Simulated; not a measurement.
**Decaying states in the gap of Ga2HgTe4**

Wanted: the complex bands of Ga2HgTe4 across its gap.

Calculated with an electronic-structure code; PBE DFT, plane waves, PAW files, in the first sound run; inputs show where later runs differ.

Most raw output is cut from this account.

## 1. The structure

It takes space group I-42m (No. 121, tetragonal). Conventional cell: a = 5.996 Å, b = 5.996 Å, c = 12.619 Å, α = 90.00°, β = 90.00°, γ = 90.00°. Nearest to Ga lie 4 Te at 2.66 Å. Nearest to Hg lie 4 Te at 2.83 Å. Nearest to Te lie 2 Ga at 2.66 Å and 1 Hg at 2.83 Å. Farther neighbours and most contacts between anions are not listed.

## 2. Band edges

The energy window and the wavevectors of the next steps follow from the band edges, so these are searched first, off the mesh as well.

Contents of input.yaml:

```yaml
crystal:
  lattice:
    - [-2.99794306, 2.99794306, 6.30953077]
    - [2.99794306, -2.99794306, 6.30953077]
    - [2.99794306, 2.99794306, -6.30953077]
  atoms:
    - { symbol: Ga, position: [0.75, 0.25, 0.5] }
    - { symbol: Ga, position: [0.25, 0.75, 0.5] }
    - { symbol: Hg, position: [0.0, 0.0, 0.0] }
    - { symbol: Te, position: [0.84563645, 0.40242052, 0.0] }
    - { symbol: Te, position: [0.40242052, 0.84563645, 0.0] }
    - { symbol: Te, position: [0.15436355, 0.15436355, 0.55678407] }
    - { symbol: Te, position: [0.59757948, 0.59757948, 0.44321593] }
kpoints:
  mp_grid: { grid: [5, 5, 5] }
  band_path: { path: [VBM, CBM], npoints: 30 }
scf:
  occupations: { method: fixed }
hamiltonian:
  xc: pbe
output:
  eigenvalues: true
```

The run is started by

```bash
$ dft run input.yaml --threads 2 --pin off --max-ram 4096MiB --backend cpu --events-out ev --progress --plain --runs-dir out
```

The job ended after 2.3 min (2 threads of Arm Neoverse N1, shared host; peak memory 0.62 GiB; 4.5 min of CPU time).

This step gave:

| Item | Value |
| --- | --- |
| free energy | -49301.3282 eV |
| Fermi energy | 7.494 eV |
| gap on the k-mesh | 0.4296 eV |
| gap on path | 0.4296 eV, by band count; negative where bands overlap |
| direct gap on path | 0.4296 eV |
| edge places on path | 0, 0 1/A along the path |

Levels at VBM (eV): -6.78, -6.77, -6.75, -6.74, -6.65, -6.65, -5.87, -3.98, -3.56, -2.74, -2.74, -2.64, -2.38, -2.38, -0.30, 0.00, 0.00, 0.43, 1.48, 1.86, 2.64, 3.97, 3.97, 4.14, 4.14, 4.44, 5.25, 5.70.

The searched edges give 0.430 eV, as on the mesh.

## 3. Decaying states in the gap

This step: PBE DFT, plane waves, PAW files; complex bands by layer matching along the plane's normal.

The same crystal is laid in a cell whose first two vectors span the (001) plane (indices of the standard conventional cell, whose axes can be ordered otherwise than in the bulk input). At fixed energy and wavevector in the plane the solver finds all kz, real and complex. A few wavevectors are listed, (0, 0) and (0.5, 0) in units of the plane's reciprocal vectors; the slowest state needn't be among them.

Contents of input.yaml:

```yaml
crystal:
  lattice:
    - [5.99588612, 0.0, 0.0]
    - [0.0, 5.99588612, 0.0]
    - [2.99794306, 2.99794306, 6.30953077]
  atoms:
    - { symbol: Ga, position: [0.75, 0.25, 0.5] }
    - { symbol: Ga, position: [0.25, 0.75, 0.5] }
    - { symbol: Hg, position: [0.0, 0.0, 0.0] }
    - { symbol: Te, position: [0.15436355, 0.59757948, 0.24805697] }
    - { symbol: Te, position: [0.59757948, 0.15436355, 0.24805697] }
    - { symbol: Te, position: [0.40242052, 0.40242052, 0.75194303] }
    - { symbol: Te, position: [0.84563645, 0.84563645, 0.75194303] }
kpoints:
  mp_grid: { grid: [4, 4, 4] }
scf:
  occupations: { method: fixed }
hamiltonian:
  xc: pbe
output:
  eigenvalues: true
  transmission:
    leads: [[0, 0]]
    kpoints: [[0.0, 0.0], [0.5, 0.0]]
    e_range: [-1.0, 1.43]
    de: 0.05
```

It took 2.9 min on 2 threads; peak memory 1 GiB; 4.7 min of CPU time.

This step gave:

| Property | Result |
| --- | --- |
| free energy | -49301.3227 eV |
| gap on the k-mesh | 0.4298 eV |
| level to which the leads are filled | 0.2149 eV from the Fermi level |
| decay constant at the filling level, zone centre | 0.05828 Å⁻¹ |
| decay constant at the filling level, slowest listed point | 0.0583 Å⁻¹ |

K parallel (0, 0); values up to 1.5 1/Å, a degenerate pair printed once or twice; energies at which all values exceed this have no row. Im kz of the slowest decaying states against energy, zero at the highest filled level on the SCF mesh:

```tsv
energy (eV)	decay 1 (Å⁻¹)	decay 2 (Å⁻¹)	decay 3 (Å⁻¹)	decay 4 (Å⁻¹)
-1.000	0.170	0.241	0.341	0.348
-0.900	0.140	0.249	0.337	0.351
-0.800	0.0942	0.255	0.332	0.353
-0.700	0.261	0.327	0.354	0.851
-0.600	0.265	0.321	0.354	0.833
-0.500	0.268	0.315	0.354	0.815
-0.400	0.270	0.308	0.353	0.797
-0.350	0.271	0.305	0.353	0.788
-0.250	0.0308	0.272	0.297	0.351
-0.150	0.0494	0.272	0.288	0.348
-0.050	0.0583	0.271	0.279	0.345
0.000	0.00252	0.00253	0.0607	0.270
0.050	0.0619	0.0818	0.269	0.269
0.150	0.0607	0.138	0.258	0.266
0.250	0.0544	0.173	0.246	0.263
0.350	0.0398	0.200	0.232	0.258
0.450	0.218	0.221	0.252	0.322
0.550	0.201	0.239	0.245	0.315
0.650	0.182	0.237	0.253	0.308
0.750	0.161	0.227	0.266	0.300
0.800	0.149	0.221	0.271	0.296
0.900	0.119	0.207	0.281	0.288
1.000	0.0784	0.188	0.278	0.289
1.100	0.160	0.268	0.296	0.422
1.200	0.0995	0.257	0.302	0.375
1.300	0.110	0.245	0.307	0.317
1.400	0.156	0.232	0.245	0.311
```

K parallel (0, 0). Re kz of states that move upwards against energy, zero at the highest filled level on the SCF mesh:

```tsv
energy (eV)	channel 1 (Å⁻¹)	channel 2 (Å⁻¹)	channel 3 (Å⁻¹)
-1.000	-0.166	-	-
-0.950	-0.157	-	-
-0.850	-0.139	-	-
-0.800	-0.130	-	-
-0.750	-0.120	-	-
-0.700	-0.439	-0.439	-0.111
-0.600	-0.365	-0.365	-0.0918
-0.550	-0.338	-0.338	-0.0818
-0.500	-0.314	-0.314	-0.0713
-0.400	-0.268	-0.268	-0.0477
-0.350	-0.246	-0.246	-0.0328
-0.300	-0.223	-0.223	-
-0.200	-0.176	-0.176	-
-0.150	-0.150	-0.150	-
-0.100	-0.121	-0.121	-
-0.050	-0.0840	-0.0840	-
0.000	-	-	-
0.050	-	-	-
0.100	-	-	-
0.150	-	-	-
0.250	-	-	-
0.300	-	-	-
0.350	-	-	-
0.450	0.0219	-	-
0.500	0.0425	-	-
0.550	0.0578	-	-
0.600	0.0715	-	-
0.700	0.0972	-	-
0.750	0.110	-	-
0.800	0.123	-	-
0.900	0.151	-	-
0.950	0.166	-	-
1.000	0.182	-	-
1.100	-0.451	0.222	-
1.150	-0.417	0.250	-
1.200	-0.393	0.289	-
1.250	-0.374	-	-
1.350	-0.341	-	-
1.400	-0.327	-	-
```

K parallel (0.5, 0); values up to 1.5 1/Å, a degenerate pair printed once or twice; energies at which all values exceed this have no row. Table of Im kz of the slowest decaying states by energy, zero at the highest filled level on the SCF mesh:

```tsv
energy (eV)	decay 1 (Å⁻¹)	decay 2 (Å⁻¹)	decay 3 (Å⁻¹)	decay 4 (Å⁻¹)
-1.000	0.0322	0.103	0.871	1.29
-0.800	0.160	0.173	0.839	1.28
-0.600	0.194	0.228	0.807	1.27
-0.400	0.215	0.265	0.775	1.27
-0.200	0.228	0.291	0.743	1.26
0.000	0.235	0.311	0.712	1.25
0.200	0.238	0.325	0.681	1.24
0.400	0.237	0.334	0.651	1.24
0.600	0.232	0.340	0.621	1.21
0.800	0.223	0.341	0.592	1.18
1.000	0.209	0.339	0.564	1.15
1.200	0.190	0.332	0.536	1.12
1.400	0.161	0.320	0.510	1.09
```

At the listed wavevectors the last open channel is at -0.05 eV and the next at +0.45 eV on the grid. At +0.20 eV, the grid energy nearest the filling level (the middle of the gap on the SCF mesh), the slowest state at the listed wavevectors decays with κ = 0.0583 Å⁻¹, its amplitude falling by e over 17 Å. Through 1 nm of this crystal that state's transmission falls by exp(−2 × 0.0583 Å⁻¹ × 10 Å) = 0.31.

## 4. Decay over the two-dimensional zone

The listed points could miss the slowest state, so one energy near mid-gap is solved on a mesh of 8×8.

Changes to input.yaml since step 3:

```diff
@@ -21,6 +21,2 @@
   eigenvalues: true
-  transmission:
-    leads: [[0, 0]]
-    kpoints: [[0.0, 0.0], [0.5, 0.0]]
-    e_range: [-1.0, 1.43]
-    de: 0.05
+  transmission: { leads: [[0, 0]], kmesh: [8, 8], e_range: [0.21, 0.22], de: 0.05 }
```

It took 3.1 min on 2 threads; peak memory 1.3 GiB.

This step gave:

- least decay constant on the mesh: 0.0576 Å⁻¹

Slowest decay constant (1/Å; 0 where a channel is open) over k1 and k2. At 0.2100 eV from the Fermi level.

Ten even steps from '_' (0.058) to '@' (0.271):
```
##++**%%%%%%**++
@@**++******++**
@@%%**++==++**%%
%%%%**==__==**%%
@@%%**++==++**%%
@@**++******++**
##++**%%%%%%**++
++##@@@@%%@@@@##
```
Columns: k1 (b1) from -0.5 to 0.375; rows upwards: k2 (b2) from -0.5 to 0.375.

The least value on the mesh is 0.0576 Å⁻¹ at +0.21 eV. At that energy the listed points give about 0.0575 Å⁻¹ by interpolation, so the mesh holds no clearly slower state.

## 5. Band edges at another level, cutoff 500 eV

This step: r2SCAN DFT, plane waves, PAW files.

The edges again with r2SCAN, at the same atoms. Against that run the cutoff is 500 eV against 420.

Contents of input.yaml:

```yaml
crystal:
  lattice:
    - [-2.99794306, 2.99794306, 6.30953077]
    - [2.99794306, -2.99794306, 6.30953077]
    - [2.99794306, 2.99794306, -6.30953077]
  atoms:
    - { symbol: Ga, position: [0.75, 0.25, 0.5] }
    - { symbol: Ga, position: [0.25, 0.75, 0.5] }
    - { symbol: Hg, position: [0.0, 0.0, 0.0] }
    - { symbol: Te, position: [0.84563645, 0.40242052, 0.0] }
    - { symbol: Te, position: [0.40242052, 0.84563645, 0.0] }
    - { symbol: Te, position: [0.15436355, 0.15436355, 0.55678407] }
    - { symbol: Te, position: [0.59757948, 0.59757948, 0.44321593] }
kpoints:
  mp_grid: { grid: [5, 5, 5] }
  band_path: { path: [VBM, CBM], npoints: 30 }
scf:
  occupations: { method: fixed }
hamiltonian:
  xc: r2scan
output:
  eigenvalues: true
```

It took 3.9 min on 2 threads; peak memory 1.3 GiB.

This step gave:

| Property | Result |
| --- | --- |
| free energy | -49390.1602 eV |
| Fermi energy | 7.266 eV |
| gap on the k-mesh | 0.7673 eV |
| gap on path | 0.7673 eV, by band count; negative where bands overlap |
| direct gap on path | 0.7673 eV |

Levels at VBM (eV): -7.05, -7.01, -7.00, -6.97, -6.92, -6.92, -6.04, -4.04, -3.69, -2.82, -2.82, -2.72, -2.48, -2.48, -0.31, 0.00, 0.00, 0.77, 1.74, 2.13, 2.93, 4.28, 4.28, 4.47, 4.47, 4.78, 5.62, 6.16.

The searched edges give 0.767 eV, as on the mesh.

Between step 2 and this run (r2SCAN and cutoff 500 eV) the value for the gap on the k-mesh moves from 0.430 eV to 0.767 eV. In the generalised Kohn-Sham scheme the meta-GGA's τ-dependent potential widens gaps.

## 6. Complex bands at another level, cutoff 500 eV

This step: r2SCAN DFT, plane waves, PAW files; complex bands by layer matching along the plane's normal.

The complex bands at that level, over its own gap, at (0, 0) and (0.5, 0).

Contents of input.yaml:

```yaml
crystal:
  lattice:
    - [5.99588612, 0.0, 0.0]
    - [0.0, 5.99588612, 0.0]
    - [2.99794306, 2.99794306, 6.30953077]
  atoms:
    - { symbol: Ga, position: [0.75, 0.25, 0.5] }
    - { symbol: Ga, position: [0.25, 0.75, 0.5] }
    - { symbol: Hg, position: [0.0, 0.0, 0.0] }
    - { symbol: Te, position: [0.15436355, 0.59757948, 0.24805697] }
    - { symbol: Te, position: [0.59757948, 0.15436355, 0.24805697] }
    - { symbol: Te, position: [0.40242052, 0.40242052, 0.75194303] }
    - { symbol: Te, position: [0.84563645, 0.84563645, 0.75194303] }
kpoints:
  mp_grid: { grid: [4, 4, 4] }
scf:
  occupations: { method: fixed }
hamiltonian:
  xc: r2scan
output:
  eigenvalues: true
  transmission:
    leads: [[0, 0]]
    kpoints: [[0.0, 0.0], [0.5, 0.0]]
    e_range: [-1.0, 1.77]
    de: 0.05
```

Elapsed: 4.4 min, on 2 threads; peak memory 2 GiB.

This step gave:

- free energy: -49390.1559 eV
- gap on the k-mesh: 0.7675 eV
- level to which the leads are filled: 0.3838 eV from the Fermi level
- decay constant at the filling level, zone centre: 0.08401 Å⁻¹
- decay constant at the filling level, slowest listed point: 0.084 Å⁻¹

K parallel (0, 0); values up to 1.5 1/Å, a degenerate pair printed once or twice; energies at which all values exceed this have no row. Im kz of the slowest decaying states against energy, zero at the highest filled level on the SCF mesh:

```tsv
energy (eV)	decay 1 (Å⁻¹)	decay 2 (Å⁻¹)	decay 3 (Å⁻¹)	decay 4 (Å⁻¹)
-1.00	0.164	0.248	0.352	0.358
-0.85	0.112	0.259	0.346	0.362
-0.70	0.268	0.340	0.364	0.880
-0.60	0.272	0.335	0.365	0.864
-0.45	0.277	0.326	0.365	0.839
-0.30	0.0193	0.279	0.317	0.363
-0.20	0.0523	0.280	0.310	0.361
-0.05	0.0736	0.280	0.298	0.358
0.00	0.00342	0.0780	0.280	0.294
0.10	0.084	0.113	0.278	0.285
0.25	0.0873	0.173	0.270	0.275
0.40	0.0840	0.211	0.253	0.269
0.50	0.0774	0.230	0.241	0.265
0.65	0.0571	0.220	0.253	0.256
0.80	0.195	0.244	0.272	0.316
0.90	0.176	0.234	0.282	0.309
1.05	0.141	0.216	0.295	0.297
1.20	0.0907	0.190	0.284	0.305
1.35	0.143	0.269	0.312	0.421
1.50	0.0865	0.252	0.318	0.349
1.60	0.149	0.240	0.287	0.321
1.75	0.165	0.219	0.263	0.324
```

K parallel (0, 0). Re kz of states that move upwards against energy, zero at the highest filled level on the SCF mesh:

```tsv
energy (eV)	channel 1 (Å⁻¹)	channel 2 (Å⁻¹)	channel 3 (Å⁻¹)
-1.00	-0.172	-	-
-0.85	-0.145	-	-
-0.75	-0.127	-	-
-0.60	-0.358	-0.358	-0.0974
-0.50	-0.309	-0.309	-0.0757
-0.35	-0.243	-0.243	-0.0313
-0.20	-0.174	-0.174	-
-0.10	-0.120	-0.120	-
0.00	-	-	-
0.05	-	-	-
0.20	-	-	-
0.30	-	-	-
0.45	-	-	-
0.55	-	-	-
0.70	-	-	-
0.85	0.0547	-	-
0.95	0.0871	-	-
1.10	0.131	-	-
1.25	0.181	-	-
1.35	-0.435	0.225	-
1.50	-0.368	-	-
1.60	-0.338	-	-
1.75	-0.299	0.0613	-
```

K parallel (0.5, 0); values up to 1.5 1/Å, a degenerate pair printed once or twice; energies at which all values exceed this have no row. The Im kz of the slowest decaying states by energy, zero at the highest filled level on the SCF mesh:

```tsv
energy (eV)	decay 1 (Å⁻¹)	decay 2 (Å⁻¹)	decay 3 (Å⁻¹)	decay 4 (Å⁻¹)
-1.00	0.0578	0.116	0.883	1.30
-0.85	0.160	0.165	0.860	1.29
-0.70	0.189	0.212	0.837	1.29
-0.60	0.203	0.235	0.822	1.28
-0.45	0.219	0.262	0.799	1.28
-0.30	0.231	0.284	0.776	1.27
-0.20	0.236	0.297	0.761	1.27
-0.05	0.243	0.312	0.738	1.26
0.00	0.244	0.317	0.731	1.26
0.10	0.247	0.325	0.716	1.26
0.25	0.249	0.335	0.694	1.25
0.40	0.249	0.343	0.672	1.25
0.50	0.248	0.347	0.658	1.25
0.65	0.245	0.351	0.636	1.23
0.80	0.240	0.354	0.616	1.21
0.90	0.235	0.354	0.602	1.20
1.05	0.227	0.353	0.582	1.18
1.20	0.216	0.350	0.563	1.16
1.35	0.202	0.345	0.544	1.14
1.50	0.184	0.338	0.526	1.12
1.60	0.169	0.332	0.514	1.10
1.75	0.139	0.320	0.496	1.08
```

At the listed wavevectors the last open channel is at -0.05 eV and the next at +0.80 eV on the grid. At +0.40 eV, the grid energy nearest the filling level (the middle of the gap on the SCF mesh), the slowest state at the listed wavevectors decays with κ = 0.084 Å⁻¹, its amplitude falling by e over 12 Å; the first such run, plane (001), gave 0.0583 Å⁻¹.

## 7. A repeat with changed settings

This step: PBE DFT, plane waves, PAW files; complex bands by layer matching along the plane's normal; changed: scf.occupations.method = "cold", scf.occupations.width = 0.15, kpoints.mp_grid.grid = [6, 6, 6].

This run repeats an earlier one, its twin (the complex run, plane (001)), with three settings changed (kpoints.mp_grid.grid, scf.occupations.method, scf.occupations.width; files written aside). It is meant to test whether the SCF mesh is converged and how much rests on the smearing. Where the input is shown as a difference, that is against the step before, not the twin.

Changes to input.yaml since step 6:

```diff
@@ -14,7 +14,7 @@
 kpoints:
-  mp_grid: { grid: [4, 4, 4] }
+  mp_grid: { grid: [6, 6, 6] }
 scf:
-  occupations: { method: fixed }
+  occupations: { method: cold, width: 0.15 }
 hamiltonian:
-  xc: r2scan
+  xc: pbe
 output:
@@ -24,3 +24,3 @@
     kpoints: [[0.0, 0.0], [0.5, 0.0]]
-    e_range: [-1.0, 1.77]
+    e_range: [-1.0, 1.43]
     de: 0.05
```

Elapsed: 3.6 min, on 2 threads; peak memory 1 GiB; 5.8 min of CPU time.

Numbers from this step:

* free energy: -49301.3296 eV
* Fermi energy: 7.755 eV
* gap on the k-mesh: 0.4298 eV
* level to which the leads are filled: 0 eV from the Fermi level
* decay constant at the filling level, zone centre: 0.05325 Å⁻¹
* decay constant at the filling level, slowest listed point: 0.0532 Å⁻¹

K parallel (0, 0); values up to 1.5 1/Å, a degenerate pair printed once or twice; energies at which all values exceed this have no row. Im kz of the slowest decaying states against energy, zero at the Fermi level:

```tsv
energy (eV)	decay 1 (Å⁻¹)	decay 2 (Å⁻¹)	decay 3 (Å⁻¹)	decay 4 (Å⁻¹)
-1.000	0.0393	0.259	0.329	0.354
-0.900	0.263	0.324	0.354	0.840
-0.750	0.268	0.314	0.354	0.813
-0.650	0.270	0.307	0.353	0.795
-0.500	0.0339	0.272	0.296	0.350
-0.400	0.0508	0.272	0.287	0.348
-0.300	0.0590	0.271	0.278	0.345
-0.150	0.0617	0.120	0.262	0.267
-0.050	0.0576	0.161	0.250	0.264
0.000	0.0532	0.177	0.244	0.262
0.100	0.0373	0.203	0.231	0.258
0.200	0.216	0.223	0.252	0.321
0.300	0.199	0.240	0.245	0.314
0.450	0.170	0.231	0.261	0.304
0.550	0.146	0.219	0.272	0.295
0.700	0.0964	0.196	0.282	0.286
0.800	0.0319	0.172	0.272	0.294
0.900	0.132	0.262	0.300	0.394
1.050	0.118	0.244	0.308	0.310
1.150	0.159	0.231	0.236	0.311
1.300	0.168	0.208	0.266	0.315
1.400	0.122	0.191	0.235	0.243
```

K parallel (0, 0). Re kz of states that move upwards against energy, zero at the Fermi level:

```tsv
energy (eV)	channel 1 (Å⁻¹)	channel 2 (Å⁻¹)	channel 3 (Å⁻¹)
-1.000	-0.118	-	-
-0.900	-0.389	-0.389	-0.0993
-0.750	-0.308	-0.308	-0.0688
-0.650	-0.263	-0.263	-0.0446
-0.550	-0.218	-0.218	-
-0.450	-0.170	-0.170	-
-0.300	-0.0737	-0.0737	-
-0.200	-	-	-
-0.100	-	-	-
0.000	-	-	-
0.050	-	-	-
0.150	-	-	-
0.250	0.0462	-	-
0.350	0.0745	-	-
0.500	0.113	-	-
0.600	0.140	-	-
0.700	0.169	-	-
0.850	-0.441	0.228	-
0.950	-0.389	0.301	-
1.050	-0.353	-	-
1.150	-0.324	-	-
1.300	-0.458	-0.285	0.235
1.400	-0.262	-	-
```

K parallel (0.5, 0); values up to 1.5 1/Å, a degenerate pair printed once or twice; energies at which all values exceed this have no row. The Im kz of the slowest decaying states by energy, zero at the Fermi level:

```tsv
energy (eV)	decay 1 (Å⁻¹)	decay 2 (Å⁻¹)	decay 3 (Å⁻¹)	decay 4 (Å⁻¹)
-1.000	0.172	0.193	0.829	1.28
-0.900	0.189	0.220	0.813	1.28
-0.750	0.207	0.250	0.789	1.27
-0.650	0.216	0.267	0.773	1.27
-0.500	0.226	0.287	0.749	1.26
-0.400	0.231	0.298	0.734	1.26
-0.300	0.234	0.307	0.718	1.25
-0.150	0.237	0.319	0.695	1.25
-0.050	0.238	0.326	0.679	1.24
0.000	0.238	0.328	0.672	1.24
0.100	0.237	0.333	0.657	1.24
0.200	0.236	0.337	0.642	1.23
0.300	0.233	0.339	0.627	1.21
0.450	0.228	0.341	0.605	1.19
0.550	0.222	0.341	0.591	1.18
0.700	0.213	0.340	0.569	1.16
0.800	0.204	0.337	0.555	1.14
0.900	0.194	0.334	0.542	1.13
1.050	0.175	0.326	0.521	1.11
1.150	0.159	0.320	0.508	1.09
1.300	0.124	0.307	0.488	1.07
1.400	0.0866	0.296	0.475	1.05
```

The filling level or the zero moved, so the decay constant is read at +0.00 eV here and at +0.20 eV in the twin, and the two can't be compared directly.

## 8. Outcome

```
band gap                                         : 0.430 eV
least decay constant at mid-gap, normal to (001) : 0.0583 Å⁻¹
least decay constant on a mesh, normal to (001)  : 0.0576 Å⁻¹
least decay constant, r2SCAN                     : 0.084 Å⁻¹
```

In words: With PBE, the slowest decay at the wavevectors tried is κ = 0.0583 Å⁻¹, normal to (001). Through such a film the transmission near mid-gap falls as exp(−2κd), a factor of ten every 20 Å. A free electron under a barrier of half the gap would need a mass of 0.060 mₑ to decay at this rate. With r2SCAN the gap goes from 0.430 to 0.767 eV and the decay constant, over the first 2 listed wavevectors, from 0.0583 to 0.084 Å⁻¹. A semilocal functional narrows gaps, while spin-orbit coupling, left out here, narrows them in compounds of heavy elements, so the error in κ can go either way.

[Logs are printed without paths, hosts, clocks, repeated set-up lines and the standing remarks that a program may print on its own settings, such as how far it seeks lower states.]

[Hosts, paths, dates, database ids (printed as entryN), source tags and the programs' standing remarks are cut or masked in the printed files.]
